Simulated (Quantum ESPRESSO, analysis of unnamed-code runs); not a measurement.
Entries from a set of simulations; values are calculated unless marked as measured.

## Vibrations at H_P in AlP (F-43m) from displaced atoms (Quantum ESPRESSO)

The cell holds 54 atoms: 27 Al, 26 P and 1 H. Its edges and angles: a = 11.681 Å, b = 11.681 Å, c = 11.681 Å, α = 60.0°, β = 60.0°, γ = 60.0°. It derives from AlP. Nearest the centre at fractional (0.417, 0.417, 0.417): H28 at 1.18 Å, Al33 at 2.37 Å, Al45 at 2.38 Å, Al29 at 2.57 Å, Al27 at 2.57 Å, P16 at 3.76 Å, P40 at 3.77 Å, P30 at 3.86 Å. The cell carries charge +1.

```yaml
method: Quantum ESPRESSO plane-wave DFT, PBE, PseudoDojo 0.4.1 SR PBE standard potentials; relaxation of all atoms of a defect supercell at fixed charge in a uniform background (and 2 further levels or steps)
program: Quantum ESPRESSO 7.5 and analysis of the unnamed code runs 0.2.0
settings_of_one_run: cutoff 979.61 eV, 114 bands, potential files P: P.upf, Al: Al.upf, H: H.upf, valence P: 5.0, Al: 3.0, H: 1.0 e, potential kinds P: nc, Al: nc, H: nc
cost: 43 runs, 2.3 h in all on 4 MPI ranks of Intel Xeon Platinum 8223CL at 3.00GHz (Skylake/Cascade Lake), shared host (the runs of this entry)
notes: The cell carries charge +1 in a uniform background. Limits: harmonic modes at zero temperature, one cell at the zone centre, and PBE’s own bond lengths, which move frequencies by a few per cent; hydrogen in a bridge or a short hydrogen bond is strongly anharmonic, and modes on the outer displaced atoms depend on the cut.
atoms_displaced: 7
highest_modes: 889, 648 (2 modes), 430 (2 modes), 378 cm⁻¹
highest_mode_lies_on: H28, share 0.98
```

The highest mode lies at 889 cm⁻¹, with a share of 0.98 on H28. In the relaxed cell the nearest neighbours of H28 are Al45 at 1.86 Å, Al33 at 1.86 Å and P46 at 3.19 Å.

[Logs are printed without paths, hosts, clocks, repeated set-up lines and the standing remarks that a program may print on its own settings, such as how far it seeks lower states.]

[Hosts, paths, dates, database ids (printed as entryN), source tags and the programs' standing remarks are cut or masked in the printed files.]
